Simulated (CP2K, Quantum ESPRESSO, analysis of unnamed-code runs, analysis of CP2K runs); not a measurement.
# H_i (bond centre, by F) in BaF2 (Fm-3m): how far do the levels depend on the basis and the functional? (CP2K), part 2 of 2

Question: at which Fermi levels does H_i (bond centre, by F) in BaF2 (Fm-3m) change its charge, and how much of the answer depends on the basis and the functional? The model is a cell of 96 host atoms with 1 H put in.

CP2K 2026.2; CP2K Gaussian and plane waves DFT, PBEsol, SR-DZVP basis, GTH potentials; charged supercells in a uniform background, point-charge correction with alignment at far sites; the defect is named by its starting site, which the atom put in leaves on relaxing, at some charges or all; energies and band edges count from a defect-free reference that was run again at each level.

So far. Step 2 (Band edges): The gap at this level is 6.73 eV.

## Step 3: Relaxing each charge state (continued)

Level of this step: CP2K Gaussian and plane waves DFT, PBEsol, SR-DZVP basis, GTH potentials; relaxation of all atoms of a defect supercell at fixed charge in a uniform background (CP2K).

The steps of the relaxation (22 of 44):

| step | energy less that of the first step (eV) |
| --- | --- |
| 0 | 0.0000 |
| 2 | -1.7896 |
| 4 | -2.3950 |
| 6 | -2.5913 |
| 8 | -2.6431 |
| 10 | -2.7534 |
| 12 | -2.9772 |
| 14 | -3.3422 |
| 16 | -3.5664 |
| 18 | -3.6447 |
| 20 | -3.6875 |
| 23 | -3.7378 |
| 25 | -3.7747 |
| 27 | -3.7912 |
| 29 | -3.7949 |
| 31 | -3.7907 |
| 33 | -3.7932 |
| 35 | -3.7143 |
| 37 | -3.7965 |
| 39 | -3.7964 |
| 41 | -3.7993 |
| 43 | -3.7996 |

The atoms that moved most (Å, the mean shift of all atoms taken out):

| atom | dx | dy | dz | length |
| --- | --- | --- | --- | --- |
| H97 | -0.611 | 0.792 | -0.734 | 1.241 |
| F6 | 0.563 | 0.071 | 0.058 | 0.571 |
| Ba16 | -0.005 | -0.321 | 0.287 | 0.431 |
| Ba27 | -0.018 | 0.307 | -0.266 | 0.406 |
| F12 | -0.255 | -0.003 | 0.068 | 0.264 |
| F17 | -0.114 | -0.139 | 0.092 | 0.202 |
| F35 | 0.016 | 0.126 | -0.132 | 0.183 |
| F29 | -0.091 | 0.099 | -0.100 | 0.168 |

Neighbours of H97 at the end:

| atom | distance (Å) |
| --- | --- |
| F12 | 1.129 |
| F6 | 1.164 |
| Ba16 | 2.576 |
| Ba27 | 2.591 |
| F20 | 3.295 |
| F31 | 3.318 |
| F7 | 3.344 |
| F8 | 3.421 |

Among the atoms that came to bonding distance: F6–H97 1.16 Å (from 2.56).

Energies on the run's own zero. States near gap, by row:

| spin | k | band | energy (eV) | filled by count |
| --- | --- | --- | --- | --- |
| both | 0 | 380 | 1.731 | 1 |
| both | 0 | 381 | 1.734 | 1 |
| both | 0 | 382 | 1.738 | 1 |
| both | 0 | 383 | 1.746 | 1 |
| both | 0 | 384 | 1.754 | 1 |
| both | 0 | 385 | 8.354 | 0 |
| both | 0 | 386 | 9.154 | 0 |
| both | 0 | 387 | 9.174 | 0 |
| both | 0 | 388 | 9.187 | 0 |

The states that were run, at the zone centre alone, on 1 thread of Arm Neoverse V1, shared host:

| charge | moment (μB) | outcome | structures computed | largest displacement of a host atom from its site (Å) | lowest empty less highest filled level (eV) |
| --- | --- | --- | --- | --- | --- |
| 0 | 1 | crashed | - | - | - |
| +1 | 0 | converged | 44 | 0.59 | 6.60 |
| −1 | 0 | converged | 48 | 2.53 | 4.15 |

Against the host's sites the lattice moves most at charge −1 (2.53 Å); the smallest move among the states is 0.59 Å.

At charge −1 and +1 the atom put in ends up to 1.25 Å from where it was put, so the defect's name tells the start alone.

## Step 4: Corrections and levels

A charged cell interacts with its images and the background. The point-charge term, screened by the static dielectric constant, takes that out, and the potential far from the defect is aligned with the host's. Chemical potentials: Ba (bcc), F (F2 molecule) and H (H2 molecule), run alike.

By state, in eV; the first energy still holds the atoms taken out or put in:

| charge | moment (μB) | energy over the host, electrons at the valence top | point-charge term | potential shift at far sites | its spread | correction |
| --- | --- | --- | --- | --- | --- | --- |
| −1 | 0 | -9.493 | 0.201 | 0.062 | 0.086 | 0.139 |
| +1 | 0 | -18.590 | 0.201 | -0.020 | 0.092 | 0.180 |

Potentials at atomic sites for charge −1, some of the atoms; distances and the model charge refer to the site on which the defect was built:

| atom | distance from that site (Å) | potential less the host's (eV) | point-charge model (eV) |
| --- | --- | --- | --- |
| Ba16 | 1.429 | 0.132 | 0.834 |
| F9 | 3.475 | 0.014 | 0.128 |
| Ba61 | 4.586 | -0.038 | 0.022 |
| F5 | 5.080 | -0.099 | -0.010 |
| Ba40 | 5.596 | -0.021 | -0.012 |
| F30 | 5.966 | -0.087 | -0.033 |
| F46 | 6.423 | -0.151 | -0.052 |
| F77 | 6.800 | -0.177 | -0.076 |
| F69 | 7.106 | -0.021 | -0.073 |
| F84 | 7.743 | -0.057 | -0.079 |
| F67 | 8.107 | -0.130 | -0.089 |

Over the charge states the far sites scatter by a standard deviation of up to 0.09 eV about the model once its mean shift is taken off, which is the uncertainty of the alignment.

Limit set by the element alone; other compounds of these elements are not counted. Chemical potentials from the elements' reference states: Ba 0.00 eV, F -5.94 eV, H 0.00 eV. Formation energy by charge state (Ba-rich; gap 6.73 eV):

| charge | at valence top (eV) | at conduction bottom (eV) | correction included (eV) |
| --- | --- | --- | --- |
| +1 | -2.88 | 3.84 | 0.18 |
| −1 | 6.17 | -0.55 | 0.14 |

| Fermi level (eV) | lowest formation energy (eV) |
| --- | --- |
| 0.00 | -2.88 |
| 0.61 | -2.27 |
| 1.22 | -1.66 |
| 1.83 | -1.05 |
| 2.44 | -0.44 |
| 3.05 | 0.17 |
| 3.67 | 0.79 |
| 4.28 | 1.40 |
| 4.89 | 1.28 |
| 5.50 | 0.67 |
| 6.11 | 0.06 |
| 6.73 | -0.55 |

Limit set by the element alone; other compounds of these elements are not counted. Chemical potentials from the elements' reference states: F 0.00 eV, Ba -11.88 eV, H 0.00 eV. Formation energies (F-rich), with the Fermi level at the valence top and at the conduction bottom (gap 6.73 eV):

| charge | at valence top (eV) | at conduction bottom (eV) | correction included (eV) |
| --- | --- | --- | --- |
| +1 | -2.88 | 3.84 | 0.18 |
| −1 | 6.17 | -0.55 | 0.14 |

Fermi level (eV), lowest formation energy (eV) and a bar from the least value:
```
     0.00      -2.88 
     0.61      -2.27 ####
     1.22      -1.66 #########
     1.83      -1.05 #############
     2.44      -0.44 #################
     3.05       0.17 #####################
     3.67       0.79 ##########################
     4.28       1.40 ##############################
     4.89       1.28 #############################
     5.50       0.67 #########################
     6.11       0.06 #####################
     6.73      -0.55 ################
```

So at this level: (+1/−1) at 4.53 eV (4.55 without the correction), in a gap of 6.73 eV. Charge 0 was not obtained, so a level that spans it is only the mean of those that it hides. At the zone centre alone a defect band is sampled at one point, which in cells of this size can move these levels by tenths of an eV or more.

## Step 5: CP2K, HSE06, UZH-DZVP, ADMM, Γ

PBEsol makes the gap too small and spreads bound carriers. HSE06 mixes in exact exchange, which the auxiliary density matrix method (ADMM) makes affordable here, with the basis and potentials made for hybrids (UZH-DZVP); a short PBE run supplies the starting orbitals and screens the integrals. The structures are kept, so only the electrons respond.

defect.inp

```
&GLOBAL
  PROJECT defect
  RUN_TYPE ENERGY
  PRINT_LEVEL LOW
&END GLOBAL
&FORCE_EVAL
  METHOD QS
  &DFT
    BASIS_SET_FILE_NAME BASIS_MOLOPT_UZH
    BASIS_SET_FILE_NAME BASIS_ADMM_UZH
    POTENTIAL_FILE_NAME POTENTIAL_UZH
    CHARGE -1
    &AUXILIARY_DENSITY_MATRIX_METHOD
      ADMM_TYPE ADMM2
      EXCH_CORRECTION_FUNC PBEX
    &END AUXILIARY_DENSITY_MATRIX_METHOD
    WFN_RESTART_FILE_NAME start-RESTART.wfn
    &MGRID
      CUTOFF 500
      REL_CUTOFF 45
      NGRIDS 5
    &END MGRID
    &QS
      METHOD GPW
      MIN_PAIR_LIST_RADIUS -1
      EPS_DEFAULT 1.0E-10
    &END QS
    &SCF
      SCF_GUESS RESTART
      EPS_SCF 1.0E-6
      MAX_SCF 16
      &OT ON
        MINIMIZER DIIS
        PRECONDITIONER FULL_SINGLE_INVERSE
        ENERGY_GAP 0.001
      &END OT
      &OUTER_SCF ON
        EPS_SCF 1.0E-6
        MAX_SCF 12
      &END OUTER_SCF
    &END SCF
    &XC
      &XC_FUNCTIONAL
        &HYB_GGA_XC_HSE06
        &END HYB_GGA_XC_HSE06
      &END XC_FUNCTIONAL
      &HF
        FRACTION 0.25
        &SCREENING
          EPS_SCHWARZ 1.0E-6
          SCREEN_ON_INITIAL_P T
        &END SCREENING
        &MEMORY
          MAX_MEMORY 1265
        &END MEMORY
        &INTERACTION_POTENTIAL
          POTENTIAL_TYPE SHORTRANGE
          OMEGA 0.11
        &END INTERACTION_POTENTIAL
      &END HF
    &END XC
    &PRINT
      &MULLIKEN ON
        &EACH
          QS_SCF 0
          GEO_OPT 0
          CELL_OPT 0
          MD 0
        &END EACH
        ADD_LAST NUMERIC
      &END MULLIKEN
      &MO_CUBES ON
        NHOMO 8
        NLUMO 5
        WRITE_CUBE F
        &EACH
          QS_SCF 0
          GEO_OPT 0
          CELL_OPT 0
          MD 0
        &END EACH
        ADD_LAST NUMERIC
      &END MO_CUBES
      &E_DENSITY_CUBE ON
        STRIDE 2 2 2
        &EACH
          QS_SCF 0
          GEO_OPT 0
          CELL_OPT 0
          MD 0
        &END EACH
        ADD_LAST NUMERIC
      &END E_DENSITY_CUBE
      &V_HARTREE_CUBE ON
        STRIDE 2 2 2
        &EACH
          QS_SCF 0
          GEO_OPT 0
          CELL_OPT 0
          MD 0
        &END EACH
        ADD_LAST NUMERIC
      &END V_HARTREE_CUBE
    &END PRINT
  &END DFT
  &SUBSYS
    &CELL
      A 12.4514616000 0.0000000000 0.0000000000
      B 0.0000000000 12.4514616000 0.0000000000
      C 0.0000000000 0.0000000000 12.4514616000
      PERIODIC XYZ
    &END CELL
    &COORD
      Ba  -0.0298460000 -0.0044980000 0.0344910000
      Ba  -0.0155900000 3.1445440000 3.1410520000
[... 3 atom lines left out ...]
      F   1.5895780000 4.6392600000 4.7028710000
      F   4.5744430000 1.5265060000 4.7025890000
[... 8 atom lines left out ...]
      Ba  3.0642640000 3.0658810000 6.2668200000
[... 3 atom lines left out ...]
      F   4.6349530000 4.6373140000 7.8136380000
[... 29 atom lines left out ...]
      Ba  6.1946320000 3.2556290000 3.1305750000
[... 46 atom lines left out ...]
      H   4.5496590000 4.5174730000 4.8022220000
    &END COORD
    &KIND Ba
      BASIS_SET DZVP-MOLOPT-PBE0-GTH-q10
      POTENTIAL GTH-PBE0-q10
      BASIS_SET AUX_FIT admm-dz-q10
    &END KIND
    &KIND F
      BASIS_SET DZVP-MOLOPT-PBE0-GTH-q7
      POTENTIAL GTH-PBE0-q7
      BASIS_SET AUX_FIT admm-dz-q7
    &END KIND
    &KIND H
      BASIS_SET DZVP-MOLOPT-PBE0-GTH-q1
      POTENTIAL GTH-PBE0-q1
      BASIS_SET AUX_FIT admm-dz-q1
    &END KIND
    &PRINT
      &ATOMIC_COORDINATES ON
      &END ATOMIC_COORDINATES
      &CELL ON
      &END CELL
    &END PRINT
  &END SUBSYS
  &PRINT
    &FORCES ON
    &END FORCES
  &END PRINT
&END FORCE_EVAL
```

start.inp

```
&GLOBAL
  PROJECT start
  RUN_TYPE ENERGY
  PRINT_LEVEL LOW
&END GLOBAL
&FORCE_EVAL
  METHOD QS
  &DFT
    BASIS_SET_FILE_NAME BASIS_MOLOPT_UZH
    BASIS_SET_FILE_NAME BASIS_ADMM_UZH
    POTENTIAL_FILE_NAME POTENTIAL_UZH
    CHARGE -1
    &MGRID
      CUTOFF 500
      REL_CUTOFF 45
      NGRIDS 5
    &END MGRID
    &QS
      METHOD GPW
      EPS_DEFAULT 1.0E-10
    &END QS
    &SCF
      SCF_GUESS ATOMIC
      EPS_SCF 1.0E-4
      MAX_SCF 16
      &OT ON
        MINIMIZER DIIS
        PRECONDITIONER FULL_ALL
        ENERGY_GAP 0.001
      &END OT
      &OUTER_SCF ON
        EPS_SCF 1.0E-4
        MAX_SCF 12
      &END OUTER_SCF
    &END SCF
    &XC
      &XC_FUNCTIONAL PBE
      &END XC_FUNCTIONAL
    &END XC
    &PRINT
      &MULLIKEN ON
        &EACH
          QS_SCF 0
          GEO_OPT 0
          CELL_OPT 0
          MD 0
        &END EACH
        ADD_LAST NUMERIC
      &END MULLIKEN
      &MO_CUBES ON
        NHOMO 8
        NLUMO 5
        WRITE_CUBE F
        &EACH
          QS_SCF 0
          GEO_OPT 0
          CELL_OPT 0
          MD 0
        &END EACH
        ADD_LAST NUMERIC
      &END MO_CUBES
    &END PRINT
  &END DFT
  &SUBSYS
    &CELL
      A 12.4514616000 0.0000000000 0.0000000000
      B 0.0000000000 12.4514616000 0.0000000000
      C 0.0000000000 0.0000000000 12.4514616000
      PERIODIC XYZ
    &END CELL
    &COORD
      Ba  -0.0298460000 -0.0044980000 0.0344910000
      Ba  -0.0155900000 3.1445440000 3.1410520000
[... 3 atom lines left out ...]
      F   1.5895780000 4.6392600000 4.7028710000
      F   4.5744430000 1.5265060000 4.7025890000
[... 8 atom lines left out ...]
      Ba  3.0642640000 3.0658810000 6.2668200000
[... 3 atom lines left out ...]
      F   4.6349530000 4.6373140000 7.8136380000
[... 29 atom lines left out ...]
      Ba  6.1946320000 3.2556290000 3.1305750000
[... 46 atom lines left out ...]
      H   4.5496590000 4.5174730000 4.8022220000
    &END COORD
    &KIND Ba
      BASIS_SET DZVP-MOLOPT-PBE0-GTH-q10
      POTENTIAL GTH-PBE0-q10
    &END KIND
    &KIND F
      BASIS_SET DZVP-MOLOPT-PBE0-GTH-q7
      POTENTIAL GTH-PBE0-q7
    &END KIND
    &KIND H
      BASIS_SET DZVP-MOLOPT-PBE0-GTH-q1
      POTENTIAL GTH-PBE0-q1
    &END KIND
    &PRINT
      &ATOMIC_COORDINATES ON
      &END ATOMIC_COORDINATES
      &CELL ON
      &END CELL
    &END PRINT
  &END SUBSYS
  &PRINT
    &FORCES ON
    &END FORCES
  &END PRINT
&END FORCE_EVAL
```

Started as:

```sh
$ OMP_NUM_THREADS=1 cp2k.psmp -i start.inp -o start.out
$ OMP_NUM_THREADS=1 cp2k.psmp -i defect.inp -o defect.out
```

Numbers of over 12 decimals in the logs are rounded to 6 here.

The program printed:

```text
CP2K| version string:                                       CP2K version 2026.2
 CP2K| Input file name                                                defect.inp

[...]
GLOBAL| Basis set file name                                    BASIS_MOLOPT_UZH
 GLOBAL| Potential file name                                       POTENTIAL_UZH
[...]
GLOBAL| Project name                                                     defect
 GLOBAL| Run type                                                         ENERGY
[...]
GLOBAL| Total number of message passing processes                             1
 GLOBAL| Number of threads for this process                                    1
[...]
CELL| Volume [angstrom^3]:                                          1930.460860
 CELL| Vector a [angstrom]:      12.451     0.000     0.000   |a| =    12.451462
 CELL| Vector b [angstrom]:       0.000    12.451     0.000   |b| =    12.451462
 CELL| Vector c [angstrom]:       0.000     0.000    12.451   |c| =    12.451462
 CELL| Angle (b,c), alpha [degree]:                                    90.000000
 CELL| Angle (a,c), beta  [degree]:                                    90.000000
 CELL| Angle (a,b), gamma [degree]:                                    90.000000
 CELL| Numerically orthorhombic:                                             YES
 CELL| Periodicity                                                           XYZ

[...]
TOTAL NUMBERS AND MAXIMUM NUMBERS

  Total number of            - Atomic kinds:                                   3
                             - Atoms:                                         97
                             - Shell sets:                                    97
[...]
Hartree-Fock Exchange energy:                               -79.239331

  Total energy:                                             -2372.126877

  outer SCF iter =    1 RMS gradient =   0.78E-06 energy =      -2372.1268771196
  outer SCF loop converged in   1 iterations or    9 steps

 The electron density is written in Cube    file format to the file:

 defect-ELECTRON_DENSITY-1_0.cube

 !-----------------------------------------------------------------------------!
                     Mulliken Population Analysis

 #  Atom  Element  Kind  Atomic population                           Net charge
       1     Ba       1          8.376167                              1.623833
       2     Ba       1          8.371206                              1.628794
       3     Ba       1          8.370371                              1.629629
[...]
96     F        2          7.816821                             -0.816821
      97     H        3          1.179773                             -0.179773
 # Total charge                            770.000000                 -1.000000

 !-----------------------------------------------------------------------------!

  Eigenvalues of the occupied subspace spin            1
 ---------------------------------------------
      -0.88038641     -0.87614122     -0.87387887     -0.87380444
      -0.87377151     -0.87358269     -0.87284557     -0.87135378
      -0.87125744     -0.87106118     -0.87040299     -0.87018328
[...]
0.01141587      0.04162372      0.04735046      0.04875596
       0.12727812
 Fermi Energy [eV] :    3.463414

  Using OT eigensolver for additional unoccupied orbitals spin            1
  Lowest Eigenvalues of the unoccupied subspace spin            1
 -----------------------------------------------------
 OT| Eigensolver reached convergence in 179 iterations
       0.32871187      0.32909638      0.32925539      0.33437833
       0.33508283

 HOMO - LUMO gap [eV] :    5.481291

 ENERGY| Total FORCE_EVAL ( QS ) energy [hartree]          -2372.126877
```

By state, in eV; the first energy still holds the atoms taken out or put in:

| charge | moment (μB) | energy over the host, electrons at the valence top | point-charge term | potential shift at far sites | its spread | correction |
| --- | --- | --- | --- | --- | --- | --- |
| −1 | 0 | -9.032 | 0.201 | 0.057 | 0.092 | 0.143 |
| +1 | 0 | -20.221 | 0.201 | -0.011 | 0.093 | 0.190 |

Against the first level the gap goes from 6.73 to 8.66 eV, and the level that moves most, (+1/−1), from 4.53 to 5.57 eV; counted from the conduction bottom it moves by 0.89 eV, so it follows the conduction band more closely, by this count alone (no common zero is set between the two levels of method).

## Step 6: Side by side

Gap and levels in eV, each above its own valence top:

| level of method | gap | (+1/−1) | runs |
| --- | --- | --- | --- |
| CP2K, PBEsol, SR-DZVP, Γ | 6.73 | 4.53 | relaxations |
| CP2K, HSE06, UZH-DZVP, ADMM, Γ | 8.66 | 5.57 | single points |

Formation energies in eV with the Fermi level at the valence top and the elements as references, each run at its own level:

| level of method | +1 | −1 |
| --- | --- | --- |
| CP2K, PBEsol, SR-DZVP, Γ | -2.88 | 6.17 |
| CP2K, HSE06, UZH-DZVP, ADMM, Γ | -4.15 | 6.99 |

## Step 7: Outcome

* gap of the host (CP2K, PBEsol): 6.73 eV
* gap with HSE06: 8.66 eV
* level (plus 1/minus 1), CP2K, PBEsol, SR-DZVP, Γ: 4.53 eV above the valence top
* level (plus 1/minus 1), CP2K, HSE06, UZH-DZVP, ADMM, Γ: 5.57 eV above the valence top

What this shows: At the level trusted most (CP2K, HSE06, UZH-DZVP, ADMM, Γ) the charge changes at 5.57 eV (+1/−1) above the valence top, in a gap of 8.66 eV. Charge 0 was not obtained at that level, so a level that spans it is only the mean of the two that it hides, and no sign that this charge is unstable. HSE06, with its own basis and potentials, opens the gap by 1.94 eV, and the levels move by 1.04 eV against the valence top; a relaxation under the hybrid, not done here, would move them further. CP2K warns that the screened exchange reaches further than half the cell and that total energies may suffer; neither this nor the small auxiliary basis was tested against a larger cell or plane waves, so the hybrid's gap and levels are rough. Not obtained: charge 0 with moment 1 μB (crashed). The formation energy turns negative for some Fermi levels (Ba-rich), which would push the Fermi level away from there. The formation energy turns negative for some Fermi levels (F-rich), which would push the Fermi level away from there. Only the charges −1 and +1 were placed; others may be stable too. With its standard share of exact exchange, a screened hybrid still makes the gap of so wide-gap an insulator too small, which bears on the distance of the levels from both edges. Keep in mind: sampling at the zone centre alone can move energies of charged and open-shell states by tenths of an eV or more in cells of this size; where a gas molecule sets a chemical potential or the host's formation energy, its binding is uncorrected; spin–orbit coupling, which can matter with heavy atoms, is left out.

[Logs are printed without paths, hosts, clocks, repeated set-up lines and the standing remarks that a program may print on its own settings, such as how far it seeks lower states.]

[Hosts, paths, dates, database ids (printed as entryN), source tags and the programs' standing remarks are cut or masked in the printed files.]

[For some hosts the program warned that the k-mesh of the response run may be too coarse for force constants and the static dielectric constant; such warnings are not shown here.]

[Charge tables in the logs are Mulliken or Hirshfeld populations, whose sizes and signs can differ; where basis functions stand at a vacancy, SIESTA counts their charge against the missing atom's valence.]

[In relaxation paths of CP2K, step 0 can be the structure after the first move, since the trajectory file begins there, and the last row can be the final structure solved once more.]

[This study's Quantum ESPRESSO runs used version 7.5.]
